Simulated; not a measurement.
# SrMn2P2: parallel and opposed starts, part 2 of 2

Aim: find out whether SrMn2P2 carries moments, and which collinear order costs least.

Plane-wave spin-polarised DFT; first run at PBE; each input names its own settings.

So far, largest site moment (μB): step 2 (run 1 (ferro ++)) 1.96; step 3 (order 2, typed as antiferro q=(0,1/2,1/2) +−−+) 2.21; step 4 (order 3, typed as antiferro q=(0,1/2,0) +−−+) 2.21; step 5 (run 4 (antiferro q=(0,0,1/2) +−+−)) 1.99.

## Step 6: Start 5: antiferro +−

Level of this step: PBE; plane-wave spin-polarised DFT, collinear, default PAW files, self-consistent single point.

Input file input.yaml:

```yaml
crystal:
  lattice:
    - [3.8517263772, 0.0, 0.0]
    - [-1.9258631886, 3.3356928911, 0.0]
    - [0.0, 0.0, 7.125747]
  atoms:
    - { symbol: Sr, position: [0.0, 0.0, 0.0] }
    - { symbol: Mn, position: [0.66666667, 0.33333333, 0.387774], spin: 3.5 }
    - { symbol: Mn, position: [0.33333333, 0.66666667, 0.612226], spin: -3.5 }
    - { symbol: P, position: [0.66666667, 0.33333333, 0.705941] }
    - { symbol: P, position: [0.33333333, 0.66666667, 0.294059] }
magnetization:
  spin_polarized: true
kpoints:
  mp_grid: { grid: [14, 14, 6] }
hamiltonian:
  xc: pbe
scf:
  occupations: { method: fermi_dirac, width: 0.15 }
  lower_state_search: "off"
checkpoint:
  write: ground.run
  compress: false
  write_wavefunctions: false
  write_every: 100000
```

Launch:

```console
dft run input.yaml --threads 4 --pin off --max-ram 8192MiB --backend cpu --events-out ev --progress --plain --runs-dir out
```

Numbers of over 12 decimals in the logs are rounded to 6 here.

What it wrote:

```text
[...]
Crystal: 5 atoms, lattice volume = 91.553 Å³
Basis set: ecut = 420 eV, 1811 PW (Γ)
Bands: 36, of which v1, the nominal top of the filled ones, is band 25 counted from 1 (24 counted from 0)
Symmetry: 6 space group operations
[...]
k-points: 128 of 1176 (time reversal used)
[...]
Starting moments: Σ|m| = 7 μB on 2 of 5 sites
[...]
Absolute magnetization: 5.9029 μB (∫|ρ↑−ρ↓|, with the PAW one-centre terms)
[...]
Per-site moments (μB) at R_I (Å): [(-1.225297960217108e-7, 1.260383), (2.479033, 0.935211), (-2.479035, 0.935211), (0.028647, 0.935211), (-0.028646, 0.935211)]
Free energy (F): -12856.702402 eV
[...]
Internal energy: -12856.452607 eV  (E = F + TS)
E sigma→0 (E₀):  -12856.577504 eV
Entropy (-TS):   -0.249795 eV (-49.959 meV/atom)
Fermi energy:    11.045249 eV
[...]
[key lines of the parts left out:]
SCF converged after 13 iterations
Magnetization: -0.0000 μB (25.0000 up, 25.0000 down)
```

It took 19 s on 4 threads of Arm Neoverse V2, shared host; peak memory 0.82 GiB; 76 s of CPU time.

The run ends antiferromagnetic, with moments up to 2.48 μB, 22.2 meV an atom below the first run in free energy.

## Step 7: Order 6, typed as antiferro q=(0,1/2,1/2) +−+−

This order needs a doubled cell of 10 atoms.

input.yaml, the sections that differ from step 6:

```yaml
crystal:
  lattice:
    - [3.8517263772, 0.0, 0.0]
    - [-3.8517263772, 6.6713857822, 0.0]
    - [-1.9258631886, 3.3356928911, 7.125747]
  atoms:
    - { symbol: Sr, position: [0.0, 0.0, 0.0] }
    - { symbol: Sr, position: [0.0, 0.5, 0.0] }
    - { symbol: Mn, position: [0.66666667, 0.972779665, 0.387774], spin: 3.5 }
    - { symbol: Mn, position: [0.66666667, 0.472779665, 0.387774], spin: -3.5 }
    - { symbol: Mn, position: [0.33333333, 0.027220335, 0.612226], spin: 3.5 }
    - { symbol: Mn, position: [0.33333333, 0.527220335, 0.612226], spin: -3.5 }
    - { symbol: P, position: [0.66666667, 0.813696165, 0.705941] }
    - { symbol: P, position: [0.66666667, 0.313696165, 0.705941] }
    - { symbol: P, position: [0.33333333, 0.186303835, 0.294059] }
    - { symbol: P, position: [0.33333333, 0.686303835, 0.294059] }
kpoints:
  mp_grid: { grid: [13, 13, 13] }
# magnetization, hamiltonian, scf, checkpoint: as in step 6
```

What it wrote:

```text
[...]
Crystal: 10 atoms, lattice volume = 183.106 Å³
Basis set: ecut = 420 eV, 3595 PW (Γ)
Bands: 70, of which v1, the nominal top of the filled ones, is band 50 counted from 1 (49 counted from 0)
Symmetry: 4 space group operations
[...]
k-points: 595 of 2197
[...]
Starting moments: Σ|m| = 14 μB on 4 of 10 sites
[...]
Per-site moments (μB) at R_I (Å): [(-0.016808, 1.260383), (0.016808, 1.260383), (2.129736, 0.935211), (-2.129736, 0.935211), (2.129736, 0.935211), (-2.129736, 0.935211), (-0.041650, 0.935211), (0.041650, 0.935211), (-0.041650, 0.935211), (0.041650, 0.935211)]
Free energy (F): -25713.135374 eV
[...]
Internal energy: -25712.556785 eV  (E = F + TS)
E sigma→0 (E₀):  -25712.846080 eV
Entropy (-TS):   -0.578589 eV (-57.859 meV/atom)
Fermi energy:    10.934182 eV
[...]
[key lines of the parts left out:]
SCF converged after 13 iterations
Magnetization: 0.0000 μB (50.0000 up, 50.0000 down)
```

Run time: 1.9 min. Hardware: 4 threads; peak memory 6.3 GiB.

The run ends antiferromagnetic, with moments up to 2.13 μB, 4.76 meV an atom above the first run in free energy.

## Step 8: Energies of the orders

Lowest of the starts tried; no proof of the ground state. Ranking, by row:

| typed order | final state | order kept | energy over the lowest (meV an atom) | energy (meV a magnetic atom) | largest moment (μB) | net moment (μB a cell) | atoms |
| --- | --- | --- | --- | --- | --- | --- | --- |
| antiferro +- | antiferromagnetic | yes | 0 | 0 | 2.479 | 0 | 5 |
| antiferro q=(0,0,1/2) +-+- | antiferromagnetic | yes | 19.2 | 48.01 | 1.988 | 0 | 10 |
| ferro ++ | ferromagnetic | yes | 22.18 | 55.45 | 1.963 | 4.122 | 5 |
| antiferro q=(0,1/2,0) +--+ | antiferromagnetic | yes | 23.17 | 57.92 | 2.211 | 0 | 10 |
| antiferro q=(0,1/2,1/2) +--+ | antiferromagnetic | yes | 23.41 | 58.53 | 2.213 | 0 | 10 |
| antiferro q=(0,1/2,1/2) +-+- | antiferromagnetic | yes | 26.94 | 67.36 | 2.13 | 0 | 10 |

## Step 9: Do the couplings give these energies?

Couplings from a run on the lowest state (constrained moments), the nearest shells, then any above a tenth of the largest J:

| pair | distance (Å) | mean J (meV) | range within the shell (meV) |
| --- | --- | --- | --- |
| Mn–Mn | 2.74 | -21.9 | 0 |
| Mn–Mn | 3.85 | -3.70 | 0 |
| Mn–Mn | 4.73 | 3.04 | 0 |
| Mn–Mn | 5.96 | -1.02 | 0 |
| Mn–Mn | 6.10 | -0.808 | 0 |
| Mn–Mn | 6.67 | -0.194 | 0 |
| Mn–Mn | 7.09 | -0.283 | 0 |
| Mn–Mn | 7.13 | -0.558 | 0 |

With E = −Σ J e·e over ordered pairs, summed pair by pair out to 11.85 Å, the orders cost (meV a magnetic atom):

| typed order | self-consistent | from the couplings |
| --- | --- | --- |
| antiferro +- | 0.0 | 0.0 |
| antiferro q=(0,0,1/2) +-+- | 48.0 | 121.1 |
| ferro ++ | 55.5 | 132.1 |
| antiferro q=(0,1/2,0) +--+ | 57.9 | 5.0 |
| antiferro q=(0,1/2,1/2) +--+ | 58.5 | 4.1 |
| antiferro q=(0,1/2,1/2) +-+- | 67.4 | 63.4 |

## Step 10: Summary of results

```json
{"lowest state found": "antiferromagnetic (typed antiferro +−)", "largest site moment in that state": "2.48 μB", "net moment a cell in that state": "0 μB", "next state": "antiferromagnetic, 48.0 meV a magnetic atom higher"}
```

**Reading.** Of the runs that finished, the antiferromagnetic state from the start «antiferro +−» lies lowest, with moments up to 2.48 μB, 48 meV a magnetic atom below the next, another antiferromagnetic state. The couplings rank the orders otherwise than the self-consistent runs; why was not tested.

To bear in mind: The k meshes of the cells are not all equivalent, which blurs small differences. Only free energies at a smearing of 0.15 eV are compared; with states at the Fermi level the differences shift at zero width. Only 6 distinct collinear end states were compared; further patterns, canted and longer-period orders are not in the ranking. The cell is a computed entry of a database, at its computed volume; whether it is the phase that this substance takes at low temperature was not checked, so the results belong to this structure alone. The program's own search for lower states was off in the run that this rests on.

[Logs and program files are shortened in this print: banners, set-up blocks, solver, clock and traceback lines can be left out without a mark of their own.]

[Logs are printed without paths, hosts, clocks, repeated set-up lines and the standing remarks that a program may print on its own settings, such as how far it seeks lower states.]

[Hosts, paths, dates, database ids (printed as entryN), source tags and the programs' standing remarks are cut or masked in the printed files.]

[Where a cell is said to come from a database of computed structures, the database is the Materials Project.]
